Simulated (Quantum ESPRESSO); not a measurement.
# Wannier-interpolated electron–phonon scattering in ZrN (Fm-3m), part 2 of 4

How strongly do phonons scatter the electrons of ZrN (Fm-3m), and how dense must the meshes be?

Quantum ESPRESSO 7.5; DFT LDA, scalar-relativistic, plane waves, PseudoDojo 0.4.1 norm-conserving pseudopotentials.

So far. Step 2 (Relaxation): The volume ends at 11.59 Å³ an atom, -4.7 % from the start. Step 3 (Ground state): The Fermi level lies at 18.19 eV and the pressure is -0.017 GPa.

### 4. Phonons on the coarse mesh

ph.x gives the dynamical matrices and the changes of the potential on a coarse q mesh, which EPW interpolates.

ph.in

```
phonons
&inputph
   prefix = 'x'
   outdir = './tmp'
   tr2_ph = 1.0d-14
   fildyn = 'x.dyn'
   fildvscf = 'dvscf'
   ldisp = .true.
   nq1 = 3
   nq2 = 3
   nq3 = 3
   alpha_mix(1) = 0.5
   amass(1) = 91.224
   amass(2) = 14.007
/
```

On the command line:

```sh
$ OMP_NUM_THREADS=1 mpirun -n 8 ph.x -nk 8 -in ph.in > ph.out
```

What it wrote:

```text
[banner, memory and clock lines left out]
Program PHONON v.7.5

     ./tmp/x.save/

     IMPORTANT: XC functional enforced from input :
     Exchange-correlation= PW
                           (   1   4   0   0   0   0   0)
     Any further DFT definition will be discarded
     Please, verify this is what you really want

     G-vector sticks info

     Reading collected, re-writing distributed wavefunctions in ./tmp/

     Dynamical matrices for ( 3, 3, 3)  uniform grid of q-points
     (   4 q-points):
       N         xq(1)         xq(2)         xq(3)
       1   0.000000000   0.000000000   0.000000000
       2   0.235702260   0.235702260  -0.235702260
       3   0.471404521   0.000000000  -0.000000000
       4  -0.000000000  -0.471404521   0.471404521

     Number and degeneracy of irreps per q-point
       N         xq(1)         xq(2)         xq(3)   N irreps
       1   0.000000000   0.000000000   0.000000000       2
        3   3
       2   0.235702260   0.235702260  -0.235702260       4
        1   1   2   2
       3   0.471404521   0.000000000  -0.000000000       4
        1   1   2   2
       4  -0.000000000  -0.471404521   0.471404521       6
     No degeneracy

     Saving dvscf to file. Distribute only q points, not irreducible representations.

     Calculation of q =    0.0000000   0.0000000   0.0000000

     phonons

     bravais-lattice index     =            0
     lattice parameter (alat)  =       6.0483  a.u.
     unit-cell volume          =     156.4570 (a.u.)^3
     number of atoms/cell      =            2
     number of atomic types    =            2
     kinetic-energy cut-off    =      84.0000  Ry
     charge density cut-off    =     336.0000  Ry
     convergence threshold     =      1.0E-14
     beta                      =       0.5000
     number of iterations used =            4
     Exchange-correlation= PW
                           (   1   4   0   0   0   0   0)

     celldm(1)=    6.04835  celldm(2)=    0.00000  celldm(3)=    0.00000
     celldm(4)=    0.00000  celldm(5)=    0.00000  celldm(6)=    0.00000

     crystal axes: (cart. coord. in units of alat)
               a(1) = (  0.0000  0.7071  0.7071 )
               a(2) = (  0.7071  0.0000  0.7071 )
               a(3) = (  0.7071  0.7071  0.0000 )

     reciprocal axes: (cart. coord. in units 2 pi/alat)
               b(1) = ( -0.7071  0.7071  0.7071 )
               b(2) = (  0.7071 -0.7071  0.7071 )
               b(3) = (  0.7071  0.7071 -0.7071 )

     Atoms inside the unit cell:

     Cartesian axes

     site n.  atom      mass           positions (alat units)
        1  Zr     91.2240   tau(    1) = (    0.70711    0.70711    0.70711  )
        2  N      14.0070   tau(    2) = (    0.00000    0.00000    0.00000  )

     Computing dynamical matrix for
                    q = (   0.0000000   0.0000000   0.0000000 )

     49 Sym.Ops. (with q -> -q+G )

     G cutoff =  311.3528  (  16361 G-vectors)     FFT grid: ( 36, 36, 36)

     number of k points=    35  Marzari-Vanderbilt smearing, width (Ry)=  0.0200

     PseudoPot. # 1 for Zr read from file:
     ./pseudo/Zr.upf
     Pseudo is Norm-conserving + core correction, Zval = 12.0
     Using radial grid of 1584 points,  6 beta functions with:
                l(1) =   0
                l(2) =   0
                l(3) =   1
                l(4) =   1
                l(5) =   2
                l(6) =   2

     PseudoPot. # 2 for N  read from file:
     ./pseudo/N.upf
     Pseudo is Norm-conserving + core correction, Zval =  5.0
     Using radial grid of 1058 points,  4 beta functions with:
                l(1) =   0
                l(2) =   0
                l(3) =   1
                l(4) =   1

     Mode symmetry, O_h (m-3m)  point group:

     Atomic displacements:
     There are    2 irreducible representations

     Representation     1      3 modes -  To be done

     Representation     2      3 modes -  To be done

     Alpha used in Ewald sum =   2.8000

     Representation #   1 modes #   1   2   3

     Self-consistent Calculation

     Pert. #  1: Fermi energy shift (Ry) =     6.4623E-27     0.0000E+00
     Pert. #  2: Fermi energy shift (Ry) =     6.4623E-27    -2.5077E-37
     Pert. #  3: Fermi energy shift (Ry) =     1.0771E-27    -2.5077E-37

      thresh= 1.000E-02 alpha_mix =  0.500 |ddv_scf|^2 =  5.693E-07

     Pert. #  1: Fermi energy shift (Ry) =    -8.6165E-27     4.8979E-39
     Pert. #  2: Fermi energy shift (Ry) =    -3.2312E-27    -1.2735E-38
     Pert. #  3: Fermi energy shift (Ry) =     0.0000E+00     9.3060E-39

      thresh= 7.545E-05 alpha_mix =  0.500 |ddv_scf|^2 =  2.013E-08

     Pert. #  1: Fermi energy shift (Ry) =    -1.2925E-26     0.0000E+00
     Pert. #  2: Fermi energy shift (Ry) =    -9.6935E-27     1.2245E-40
     Pert. #  3: Fermi energy shift (Ry) =     4.3082E-27     2.4489E-40

      thresh= 1.419E-05 alpha_mix =  0.500 |ddv_scf|^2 =  3.594E-10

     Pert. #  1: Fermi energy shift (Ry) =     6.4623E-27     1.5306E-41
     Pert. #  2: Fermi energy shift (Ry) =    -4.3082E-27    -5.3571E-41
     Pert. #  3: Fermi energy shift (Ry) =    -3.2312E-27     4.9744E-41

      thresh= 1.896E-06 alpha_mix =  0.500 |ddv_scf|^2 =  2.344E-11

     Pert. #  1: Fermi energy shift (Ry) =     0.0000E+00     9.5662E-42
     Pert. #  2: Fermi energy shift (Ry) =     3.0158E-26    -1.8176E-41
     Pert. #  3: Fermi energy shift (Ry) =     6.4623E-27    -1.5306E-41

      thresh= 4.842E-07 alpha_mix =  0.500 |ddv_scf|^2 =  2.247E-13

     Pert. #  1: Fermi energy shift (Ry) =    -5.3853E-27    -7.6530E-42
[...]
thresh= 4.740E-08 alpha_mix =  0.500 |ddv_scf|^2 =  1.326E-15

     End of self-consistent calculation

     Convergence has been achieved

     Representation #   2 modes #   4   5   6

     Self-consistent Calculation

[...]
thresh= 1.000E-02 alpha_mix =  0.500 |ddv_scf|^2 =  1.593E-06

[...]
thresh= 1.262E-04 alpha_mix =  0.500 |ddv_scf|^2 =  2.944E-08

[...]
thresh= 1.716E-05 alpha_mix =  0.500 |ddv_scf|^2 =  2.005E-09

[...]
Pert. #  2: Fermi energy shift (Ry) =    -1.6829E-28     3.2908E-40
     Pert. #  3: Fermi energy shift (Ry) =     1.8512E-28    -4.5918E-41

      thresh= 4.478E-06 alpha_mix =  0.500 |ddv_scf|^2 =  6.269E-12

     Pert. #  1: Fermi energy shift (Ry) =    -3.0292E-28     2.8699E-42
     Pert. #  2: Fermi energy shift (Ry) =     2.4402E-28    -5.0223E-42
     Pert. #  3: Fermi energy shift (Ry) =     3.0292E-28     4.7831E-43

      thresh= 2.504E-07 alpha_mix =  0.500 |ddv_scf|^2 =  4.349E-13

[...]
reciprocal axes: (cart. coord. in units 2 pi/alat)
               b(1) = ( -0.707107  0.707107  0.707107 )
               b(2) = (  0.707107 -0.707107  0.707107 )
               b(3) = (  0.707107  0.707107 -0.707107 )

     PseudoPot. # 1 for Zr read from file:
     ./pseudo/Zr.upf
     Pseudo is Norm-conserving + core correction, Zval = 12.0
     Using radial grid of 1584 points,  6 beta functions with:
                l(1) =   0
                l(2) =   0
                l(3) =   1
                l(4) =   1
                l(5) =   2
                l(6) =   2

     PseudoPot. # 2 for N  read from file:
     ./pseudo/N.upf
     Pseudo is Norm-conserving + core correction, Zval =  5.0
     Using radial grid of 1058 points,  4 beta functions with:
[...]
atomic species   valence    mass     pseudopotential
     Zr               12.00    91.22400     Zr( 1.00)
     N                 5.00    14.00700     N ( 1.00)

     48 Sym. Ops., with inversion, found

   Cartesian axes

     site n.     atom                  positions (alat units)
         1        Zr     tau(   1) = (   0.7071068   0.7071068   0.7071068  )
         2        N      tau(   2) = (   0.0000000   0.0000000   0.0000000  )

     number of k points=   450  Marzari-Vanderbilt smearing, width (Ry)=  0.0200

     Number of k-points >= 100: set verbosity='high' to print them.

     Dense  grid:    16361 G-vectors     FFT dimensions: (  36,  36,  36)

     The potential is recalculated from file :
     ./tmp/_ph0/x.q_4/x.save/charge-density

     Starting wfcs are   14 atomic wfcs

     Band Structure Calculation
     Davidson diagonalization with overlap

     ethr =  5.88E-11,  avg # of iterations = 14.3

     End of band structure calculation

     Number of k-points >= 100: set verbosity='high' to print the bands.

     the Fermi energy is    18.1881 ev

     Writing config to output data dir ./tmp/_ph0/x.q_4/x.save/ :
     XML data file

     phonons

     bravais-lattice index     =            0
     lattice parameter (alat)  =       6.0483  a.u.
     unit-cell volume          =     156.4570 (a.u.)^3
     number of atoms/cell      =            2
     number of atomic types    =            2
     kinetic-energy cut-off    =      84.0000  Ry
     charge density cut-off    =     336.0000  Ry
     convergence threshold     =      1.0E-14
     beta                      =       0.5000
     number of iterations used =            4
     Exchange-correlation= PW
                           (   1   4   0   0   0   0   0)

     celldm(1)=    6.04835  celldm(2)=    0.00000  celldm(3)=    0.00000
     celldm(4)=    0.00000  celldm(5)=    0.00000  celldm(6)=    0.00000

     crystal axes: (cart. coord. in units of alat)
               a(1) = (  0.0000  0.7071  0.7071 )
               a(2) = (  0.7071  0.0000  0.7071 )
               a(3) = (  0.7071  0.7071  0.0000 )

     reciprocal axes: (cart. coord. in units 2 pi/alat)
               b(1) = ( -0.7071  0.7071  0.7071 )
               b(2) = (  0.7071 -0.7071  0.7071 )
               b(3) = (  0.7071  0.7071 -0.7071 )

     Atoms inside the unit cell:

     Cartesian axes

     site n.  atom      mass           positions (alat units)
        1  Zr     91.2240   tau(    1) = (    0.70711    0.70711    0.70711  )
        2  N      14.0070   tau(    2) = (    0.00000    0.00000    0.00000  )

     Computing dynamical matrix for
                    q = (  -0.0000000  -0.4714045   0.4714045 )

      4 Sym.Ops. (no q -> -q+G )

     G cutoff =  311.3528  (  16361 G-vectors)     FFT grid: ( 36, 36, 36)

     number of k points=   450  Marzari-Vanderbilt smearing, width (Ry)=  0.0200

     PseudoPot. # 1 for Zr read from file:
     ./pseudo/Zr.upf
     Pseudo is Norm-conserving + core correction, Zval = 12.0
     Using radial grid of 1584 points,  6 beta functions with:
[...]
l(3) =   1
                l(4) =   1
                l(5) =   2
                l(6) =   2

     PseudoPot. # 2 for N  read from file:
     ./pseudo/N.upf
     Pseudo is Norm-conserving + core correction, Zval =  5.0
     Using radial grid of 1058 points,  4 beta functions with:
                l(1) =   0
                l(2) =   0
                l(3) =   1
                l(4) =   1

     Mode symmetry, C_2v (mm2)  point group:

     Atomic displacements:
     There are    6 irreducible representations

     Representation     1      1 modes -  To be done

     Representation     2      1 modes -  To be done

     Representation     3      1 modes -  To be done

     Representation     4      1 modes -  To be done

     Representation     5      1 modes -  To be done

     Representation     6      1 modes -  To be done

     Alpha used in Ewald sum =   2.8000

     Representation #   1 mode #   1

     Self-consistent Calculation

[...]
End of self-consistent calculation

     Convergence has been achieved

     Representation #   2 mode #   2

     Self-consistent Calculation

[...]
End of self-consistent calculation

     Convergence has been achieved

     Representation #   3 mode #   3

     Self-consistent Calculation

[...]
End of self-consistent calculation

     Convergence has been achieved

     Representation #   4 mode #   4

     Self-consistent Calculation

[...]
End of self-consistent calculation

     Convergence has been achieved

     Representation #   5 mode #   5

     Self-consistent Calculation

[...]
thresh= 1.036E-08 alpha_mix =  0.500 |ddv_scf|^2 =  1.323E-16

     End of self-consistent calculation

     Convergence has been achieved

     Representation #   6 mode #   6

     Self-consistent Calculation

      thresh= 1.000E-02 alpha_mix =  0.500 |ddv_scf|^2 =  1.246E-04

      thresh= 1.116E-03 alpha_mix =  0.500 |ddv_scf|^2 =  9.587E-06

      thresh= 3.096E-04 alpha_mix =  0.500 |ddv_scf|^2 =  3.848E-08

      thresh= 1.962E-05 alpha_mix =  0.500 |ddv_scf|^2 =  5.096E-10

      thresh= 2.257E-06 alpha_mix =  0.500 |ddv_scf|^2 =  1.408E-11

      thresh= 3.753E-07 alpha_mix =  0.500 |ddv_scf|^2 =  1.005E-12

      thresh= 1.003E-07 alpha_mix =  0.500 |ddv_scf|^2 =  9.566E-15

     End of self-consistent calculation

     Convergence has been achieved

     Number of q in the star =   12
     List of q in the star:
          1  -0.000000000  -0.471404521   0.471404521
          2   0.000000000   0.471404521   0.471404521
          3  -0.000000000  -0.471404521  -0.471404521
          4   0.471404521   0.471404521   0.000000000
          5  -0.471404521   0.471404521   0.000000000
          6   0.471404521  -0.471404521   0.000000000
          7  -0.471404521  -0.471404521  -0.000000000
          8   0.000000000   0.471404521  -0.471404521
          9   0.471404521  -0.000000000  -0.471404521
         10   0.471404521   0.000000000   0.471404521
         11  -0.471404521   0.000000000  -0.471404521
         12  -0.471404521  -0.000000000   0.471404521

     Diagonalizing the dynamical matrix

     q = (   -0.000000000  -0.471404521   0.471404521 )

 **************************************************************************
     freq (    1) =       5.338626 [THz] =     178.077380 [cm-1]
     freq (    2) =       6.190626 [THz] =     206.497058 [cm-1]
     freq (    3) =       6.796774 [THz] =     226.715964 [cm-1]
     freq (    4) =      14.302016 [THz] =     477.063893 [cm-1]
     freq (    5) =      15.179538 [THz] =     506.334893 [cm-1]
     freq (    6) =      15.840135 [THz] =     528.370036 [cm-1]
 **************************************************************************

     Mode symmetry, C_2v (mm2)  point group:

     freq (   1-   1) =        178.1  [cm-1]   --> B_1  D_3  S_3
     freq (   2-   2) =        206.5  [cm-1]   --> A_1  D_1  S_1
     freq (   3-   3) =        226.7  [cm-1]   --> B_2  D_4  S_4
     freq (   4-   4) =        477.1  [cm-1]   --> B_2  D_4  S_4
     freq (   5-   5) =        506.3  [cm-1]   --> A_1  D_1  S_1
     freq (   6-   6) =        528.4  [cm-1]   --> B_1  D_3  S_3
```

The job ended after 12 min (8 MPI ranks of Arm Neoverse N1, shared host; 1.6 h of CPU time).

Numbers from this step:

| Quantity | Value |
| --- | --- |
| lowest frequency off the zone centre | 156.1 cm⁻¹ |
| largest magnitude of the acoustic modes at the zone centre, before the sum rule | 9.771 cm⁻¹ |

Frequencies at the irreducible wavevectors:

```
q1      q2       q3  star  mode 1 (cm⁻¹)  mode 2 (cm⁻¹)  mode 3 (cm⁻¹)  mode 4 (cm⁻¹)  mode 5 (cm⁻¹)  mode 6 (cm⁻¹)
 0       0        0     1           -9.8           -9.8           -9.8          507.4          507.4          507.4
 0       0   0.3333     8          156.1          156.1          241.1          510.2          523.6          523.6
 0  0.3333   0.3333     6          180.5          180.5            202            500            500          505.9
 0  0.3333  -0.3333    12          178.1          206.5          226.7          477.1          506.3          528.4
```

The lowest mode off the zone centre lies at 156 cm⁻¹ and the highest of all solved modes at 528 cm⁻¹, so the solved wavevectors are stable. The acoustic modes at the centre lie within 9.8 cm⁻¹ of zero before the sum rule is imposed.

### 5. Bands for the check

Bands on a path serve later as the test of the Wannier interpolation; inside the frozen window, points that lie on the coarse mesh match by construction, and those between them test it.

bands.in

```
&control
   calculation = 'bands'
   prefix = 'x'
   outdir = './tmp'
   pseudo_dir = './pseudo'
   verbosity = 'high'
/
&system
   ibrav = 0
   nat = 2
   ntyp = 2
   ecutwfc = 84.0
   occupations = 'smearing'
   smearing = 'mv'
   degauss = 0.02
   nbnd = 41
/
&electrons
   conv_thr = 1.0d-10
/
ATOMIC_SPECIES
 Zr     91.2240  Zr.upf
 N      14.0070  N.upf
CELL_PARAMETERS angstrom
     0.000000000    2.263199100    2.263199100
     2.263199100    0.000000000    2.263199100
     2.263199100    2.263199100    0.000000000
ATOMIC_POSITIONS crystal
 Zr     0.500000000   0.500000000   0.500000000
 N      0.000000000   0.000000000   0.000000000
K_POINTS crystal
38
 0.37500000 0.37500000 0.75000000 0.02631579
 0.34615385 0.34615385 0.69230769 0.02631579
 0.31730769 0.31730769 0.63461538 0.02631579
 0.28846154 0.28846154 0.57692308 0.02631579
[the list of k-points goes on]
```

On the command line:

```sh
$ OMP_NUM_THREADS=1 mpirun -n 8 pw.x -nk 8 -in bands.in > bands.out
```

What it wrote:

```text
[banner, memory and clock lines left out]
[...]
number of Kohn-Sham states=           41
```

Run time: 10 s. Hardware: 8 MPI ranks; 83 s of CPU time.

### 6. States on the coarse mesh

Wannier functions need the states on a full uniform k mesh, and the couplings need it to be a multiple of the q mesh.

nscf.in

```
&control
   calculation = 'nscf'
   prefix = 'x'
   outdir = './tmp'
   pseudo_dir = './pseudo'
   verbosity = 'high'
/
&system
   ibrav = 0
   nat = 2
   ntyp = 2
   ecutwfc = 84.0
   occupations = 'smearing'
   smearing = 'mv'
   degauss = 0.02
   nbnd = 41
/
&electrons
   conv_thr = 1.0d-11
/
ATOMIC_SPECIES
 Zr     91.2240  Zr.upf
 N      14.0070  N.upf
CELL_PARAMETERS angstrom
     0.000000000    2.263199100    2.263199100
     2.263199100    0.000000000    2.263199100
     2.263199100    2.263199100    0.000000000
ATOMIC_POSITIONS crystal
 Zr     0.500000000   0.500000000   0.500000000
 N      0.000000000   0.000000000   0.000000000
K_POINTS crystal
729
 0.00000000 0.00000000 0.00000000 0.00137174
 0.00000000 0.00000000 0.11111111 0.00137174
 0.00000000 0.00000000 0.22222222 0.00137174
 0.00000000 0.00000000 0.33333333 0.00137174
[the list of k-points goes on]
```

On the command line:

```sh
$ OMP_NUM_THREADS=1 mpirun -n 8 pw.x -nk 8 -in nscf.in > nscf.out
```

What it wrote:

```text
[banner, memory and clock lines left out]
[...]
number of Kohn-Sham states=           41
     the Fermi energy is    18.1881 ev
```

Run time: 3.1 min. Hardware: 8 MPI ranks.

(Part 2 of 4 ends here.)

[The logs of pw.x and epw.x are selected lines.]

[Logs are printed without paths, hosts, clocks, repeated set-up lines and the standing remarks that a program may print on its own settings, such as how far it seeks lower states.]

[Hosts, paths, dates, database ids (printed as entryN), source tags and the programs' standing remarks are cut or masked in the printed files.]
